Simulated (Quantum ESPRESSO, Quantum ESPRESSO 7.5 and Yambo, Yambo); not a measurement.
# CaF2 (Fluorite): Bethe-Salpeter spectra with Yambo

Aim: the absorption spectrum of CaF2 (Fluorite) with electron-hole interaction, and what each part of the kernel does.

Calculated with Quantum ESPRESSO 7.5 and Yambo 5.3.0; PBE and many-body steps on it, plane waves.

**1. Starting point**

Symmetry: Fm-3m, No. 225, cubic system. Conventional cell: a = 5.462 Å, b = 5.462 Å, c = 5.462 Å, α = 90.00°, β = 90.00°, γ = 90.00°. Ca has 8 F at 2.37 Å nearest. Nearest to F lie 4 Ca at 2.37 Å. Farther neighbours and most contacts between anions are not listed.

As a file:

```cif
data_structure
_symmetry_space_group_name_H-M 'P 1'
_symmetry_Int_Tables_number 1
_cell_length_a 3.8622
_cell_length_b 3.8622
_cell_length_c 3.8622
_cell_angle_alpha 60.000
_cell_angle_beta 60.000
_cell_angle_gamma 60.000
_cell_volume 40.74
loop_
_atom_site_label
_atom_site_type_symbol
_atom_site_fract_x
_atom_site_fract_y
_atom_site_fract_z
_atom_site_occupancy
Ca1 Ca 0.00000 0.00000 0.00000 1
F2 F 0.25000 0.25000 0.25000 1
F3 F 0.75000 0.75000 0.75000 1
```

The cell and positions come from the Crystallography Open Database and are kept as given unless a step says otherwise.

**2. Empty states on the mesh, 4×4×4 mesh, 72 bands**

This step: Quantum ESPRESSO 7.5; DFT, PBE, plane waves, norm-conserving pseudopotentials.

The sums over transitions need many empty states on a uniform mesh; this step solves for them.

pw.in

```
&control
  calculation = 'nscf'
  prefix = 'x'
  outdir = 'o'
  pseudo_dir = 'pseudo'
/
&system
  ibrav = 0
  nat = 3
  ntyp = 2
  ecutwfc = 72.0
  nbnd = 72
  force_symmorphic = .true.
/
&electrons
  conv_thr = 1e-9
  electron_maxstep = 80
  diago_full_acc = .true.
  diago_thr_init = 5e-6
/
ATOMIC_SPECIES
  Ca 40.078 Ca.upf
  F 18.998 F.upf
CELL_PARAMETERS angstrom
  0.0000000000 2.7310000000 2.7310000000
  2.7310000000 0.0000000000 2.7310000000
  2.7310000000 2.7310000000 -0.0000000000
ATOMIC_POSITIONS crystal
  Ca 0.0000000000 0.0000000000 0.0000000000
  F 0.2500000000 0.2500000000 0.2500000000
  F 0.7500000000 0.7500000000 0.7500000000
K_POINTS automatic
  4 4 4 0 0 0
```

The run is started by

```sh
OMP_NUM_THREADS=1 mpirun -n 8 pw.x -nk 4 -in pw.in > pw.out
```

The program printed:

```text
Program PWSCF v.7.5 starts

     This program is part of the open-source Quantum ESPRESSO suite
     for quantum simulation of materials; please cite
         "P. Giannozzi et al., J. Phys.:Condens. Matter 21 395502 (2009);
         "P. Giannozzi et al., J. Phys.:Condens. Matter 29 465901 (2017);
         "P. Giannozzi et al., J. Chem. Phys. 152 154105 (2020);
     in publications or presentations arising from this work. More details at

     Atomic positions and unit cell read from directory:
     o/x.save/

     Message from routine setup:
[...]
k =-0.3536-0.3536 0.3536 (  2824 PWs)   bands (ev):

[...]
62.0817  62.0817  63.9110  63.9110  65.9999  67.5485  67.5917  67.5917
    68.3565  69.6073  69.6073  71.6329  72.0080  72.0080  72.9380  74.1633

          k = 0.3536 0.0000 0.0000 (  2858 PWs)   bands (ev):

     [... further k-points ...]

     highest occupied, lowest unoccupied level (ev):     3.3957   10.7279

     XML data file, pseudopotentials, collected wavefunctions

=------------------------------------------------------------------------------=
   JOB DONE.
=------------------------------------------------------------------------------=
```

It took 2.4 s on 8 MPI ranks of Arm Neoverse V2, shared host; peak memory 0.41 GiB; 18 s of CPU time.

Numbers from this step:

```
gap                                                           : 7.332 eV
k of the valence top                                          : 0, -0.5, -0.5
k of the conduction bottom                                    : 0, 0, 0
least direct gap                                              : 7.585 eV
k points computed                                             : 8
lowest point of the top converged band, above the valence top : 69.7871 eV
```

On this mesh the gap is 7.332 eV.

The density comes from a self-consistent run that is not shown.

**3. Conversion and set-up**

This step: Yambo 5.3.0; conversion and set-up on PBE, plane waves, norm-conserving pseudopotentials.

The states are converted to the many-body program's format and the q mesh is built.

The run is started by

```sh
(cd o/x.save; p2y > p2y.log; mv SAVE ../..); yambo > setup.log
```

The program printed:

```text
 Yambo, version 5.3.0

 [02] CORE Variables Setup
 =========================

  [02.01] Unit cells
  ==================

  Cell kind             :  FCC
  Atoms in the cell     :  Ca  F
  number of Ca atoms    :  1
  number of F  atoms    :  2

  List of atomic masses
  Mass of Ca    :  40.07800
  Mass of F     :  18.99800

  List of atomic coordinates    : [cc]
  Ca1       :  0.000000  0.000000  0.000000  order 1
  F1       :  2.580421  2.580421  2.580421  order 2
  F2       :  7.741263  7.741263  7.741263  order 3

  Alat factors          :  5.160842  5.160842  5.160842 [a.u.]
[...]
==========================================

 IBZ Q-points                                      :   8
 BZ  Q-points                                      :   64

 K/Q-points units:
 rlu = crystal or reduced units; cc = cartesian coordinates; iku = interal k-units

 Q [1]          [rlu]:  0.000000  0.000000  0.000000
 Q [2]          [rlu]:  0.45732E-17  0.45732E-17  0.25000
 Q [3]          [rlu]: -0.91463E-17 -0.91463E-17 -0.50000
[...]
Q [7]          [rlu]: -0.34296E-17 -0.50000     -0.50000
 Q [8]          [rlu]:  0.250000 -0.500000 -0.250000

  [03.01] X indexes
  =================

   [03.01.01] Sigma indexes
   ========================

 [06] Game Over & Game summary
```

**4. Screening and self-energy, 4×4×4 mesh, 72 bands, screening to 129.3 eV**

G0W0 replaces the xc potential by the self-energy, built once from these orbitals. Only a window of levels is corrected, while the sums run over the empty bands that the input names.

This step: G0W0 on PBE, plane waves, norm-conserving pseudopotentials.

gw1.in

```
HF_and_locXC
gw0
dyson
ppa
em1d
rim_cut
RandQpts= 1000000
RandGvec= 1 RL
EXXRLvcs= 72 Ry
VXCRLvcs= 288 Ry
Chimod= "HARTREE"
% BndsRnXp
 1 | 72 |
%
NGsBlkXp= 9.5 Ry
% LongDrXp
 1 | 1 | 1 |
%
% GbndRnge
 1 | 72 |
%
DysSolver= "n"
ExtendOut
PPAPntXp= 27.21138 eV
% QPkrange
 7 | 7 | 11 | 14 |
 1 | 1 | 11 | 14 |
%
```

The run is started by

```sh
OMP_NUM_THREADS=1 mpirun -n 8 yambo -F gw1.in -J gw1 -C gw1 > gw1.log
```

The program printed:

```text
 Yambo, version 5.3.0

 [02] CORE Variables Setup
 =========================

  [... cell, symmetries and grids as in the set-up ...]

  [02.05] Energies & Occupations
  ==============================

  [X] === General ===
  [X] Electronic Temperature                        :  0.000000  0.000000 [eV K]
  [X] Bosonic    Temperature                        :  0.000000  0.000000 [eV K]
  [X] Finite Temperature mode                       : no
  [X] El. density                                   :  0.58914E+24 [cm-3]
[...]
QP @ state[ 1 ] b range                          :  11  14
   QP @ state[ 2 ] K range                          :   7   7
   QP @ state[ 2 ] b range                          :  11  14
   GF energies kind                                 : Perdew, Burke & Ernzerhof(X)+Perdew, Burke & Ernzerhof(C)
   GF WF`s kind                                     : Perdew, Burke & Ernzerhof(X)+Perdew, Burke & Ernzerhof(C)
   Xs energies kind                                 : Perdew, Burke & Ernzerhof(X)+Perdew, Burke & Ernzerhof(C)
   Xs WF`s kind                                     : Perdew, Burke & Ernzerhof(X)+Perdew, Burke & Ernzerhof(C)

 [11] Game Over & Game summary
```

Numbers from this step:

```yaml
g0w0_gap_on_the_points_computed: 10.23 eV
starting_gap_on_the_mesh: 7.332 eV
k_of_the_valence_top: 0, -0.5, -0.5
k_of_the_conduction_bottom: 0, 0, 0
least_direct_g0w0_gap_on_the_computed_points: 10.55 eV
```

The gap on the mesh goes from 7.33 eV to 10.23 eV, a correction of +2.89 eV.

The gap opens by 2.893 eV; the next steps shift the empty bands rigidly by 2.966 eV, the correction at the start's least direct gap.

**5. Empty states on the mesh, 4×4×4 mesh, 21 bands**

This step: Quantum ESPRESSO 7.5; DFT, PBE, plane waves, norm-conserving pseudopotentials.

Changes to pw.in since step 2:

```diff
@@ -11,3 +11,3 @@
   ecutwfc = 72.0
-  nbnd = 72
+  nbnd = 21
   force_symmorphic = .true.
```

The run is started by

```sh
OMP_NUM_THREADS=1 mpirun -n 8 pw.x -nk 4 -in pw.in > pw.out
```

The program printed:

```text
[banner, memory and clock lines left out]
Program PWSCF v.7.5 starts

     Atomic positions and unit cell read from directory:
     o/x.save/

     Message from routine setup:
     using ibrav=0 with symmetry is DISCOURAGED, use correct ibrav instead

     bravais-lattice index     =            0
     lattice parameter (alat)  =       7.2985  a.u.
     unit-cell volume          =     274.9107 (a.u.)^3
     number of atoms/cell      =            3
     number of atomic types    =            2
     number of electrons       =        24.00
[...]
-32.6190 -16.5706 -15.8567 -13.5871 -13.5871 -13.3209   1.5574   1.5574
     1.7289   2.5891   2.8912   2.8912  12.0244  12.6939  12.6939  14.2475
    14.4930  14.4930  18.3987  21.5971  21.5971

          k =-0.3536-0.3536 0.3536 (  2824 PWs)   bands (ev):

   -32.6025 -16.5926 -16.1142 -13.6077 -13.6077 -13.0645   1.8992   1.8992
     2.1193   2.1678   2.5659   2.5659  12.7983  12.7983  13.1650  14.1626
    14.3598  14.3598  17.1631  23.2394  23.2394

          k = 0.3536 0.0000 0.0000 (  2858 PWs)   bands (ev):

     [... further k-points ...]

     highest occupied, lowest unoccupied level (ev):     3.3957   10.7279

     XML data file, pseudopotentials, collected wavefunctions
```

It took 1.1 s on 8 MPI ranks; peak memory 0.05 GiB; 8.1 s of CPU time.

This step gave:

- gap: 7.332 eV
- k of the valence top: 0, -0.5, -0.5
- k of the conduction bottom: 0, 0, 0
- least direct gap: 7.585 eV
- k points computed: 8
- lowest point of the top converged band, above the valence top: 15.73 eV

On this mesh the gap is 7.332 eV.

**6. Conversion and set-up**

This step: Yambo 5.3.0; conversion and set-up on PBE, plane waves, norm-conserving pseudopotentials.

The run is started by

```sh
(cd o/x.save; p2y > p2y.log; mv SAVE ../..); yambo > setup.log
```

The program printed:

```text
 Yambo, version 5.3.0

 [02] CORE Variables Setup
 =========================

  [02.01] Unit cells
  ==================

  Cell kind             :  FCC
  Atoms in the cell     :  Ca  F
  number of Ca atoms    :  1
  number of F  atoms    :  2

  List of atomic masses
  Mass of Ca    :  40.07800
  Mass of F     :  18.99800

  List of atomic coordinates    : [cc]
  Ca1       :  0.000000  0.000000  0.000000  order 1
  F1       :  2.580421  2.580421  2.580421  order 2
  F2       :  7.741263  7.741263  7.741263  order 3

  Alat factors          :  5.160842  5.160842  5.160842 [a.u.]
[...]
==========================================

 IBZ Q-points                                      :   8
 BZ  Q-points                                      :   64

 K/Q-points units:
 rlu = crystal or reduced units; cc = cartesian coordinates; iku = interal k-units

 Q [1]          [rlu]:  0.000000  0.000000  0.000000
 Q [2]          [rlu]:  0.45732E-17  0.45732E-17  0.25000
 Q [3]          [rlu]: -0.91463E-17 -0.91463E-17 -0.50000
[...]
Q [7]          [rlu]: -0.34296E-17 -0.50000     -0.50000
 Q [8]          [rlu]:  0.250000 -0.500000 -0.250000

  [03.01] X indexes
  =================

   [03.01.01] Sigma indexes
   ========================

 [06] Game Over & Game summary
```

(Part 1 of 4 ends here.)

[Paths, hosts, dates, memory and timing lines, banners, echoed tables and standing remarks are left out of the program output.]

[Logs are printed without paths, hosts, clocks, repeated set-up lines and the standing remarks that a program may print on its own settings, such as how far it seeks lower states.]

[Runs of the session that timed out or met a known fault of the program may be left out.]

[Hosts, paths, dates, database ids (printed as entryN), source tags and the programs' standing remarks are cut or masked in the printed files.]
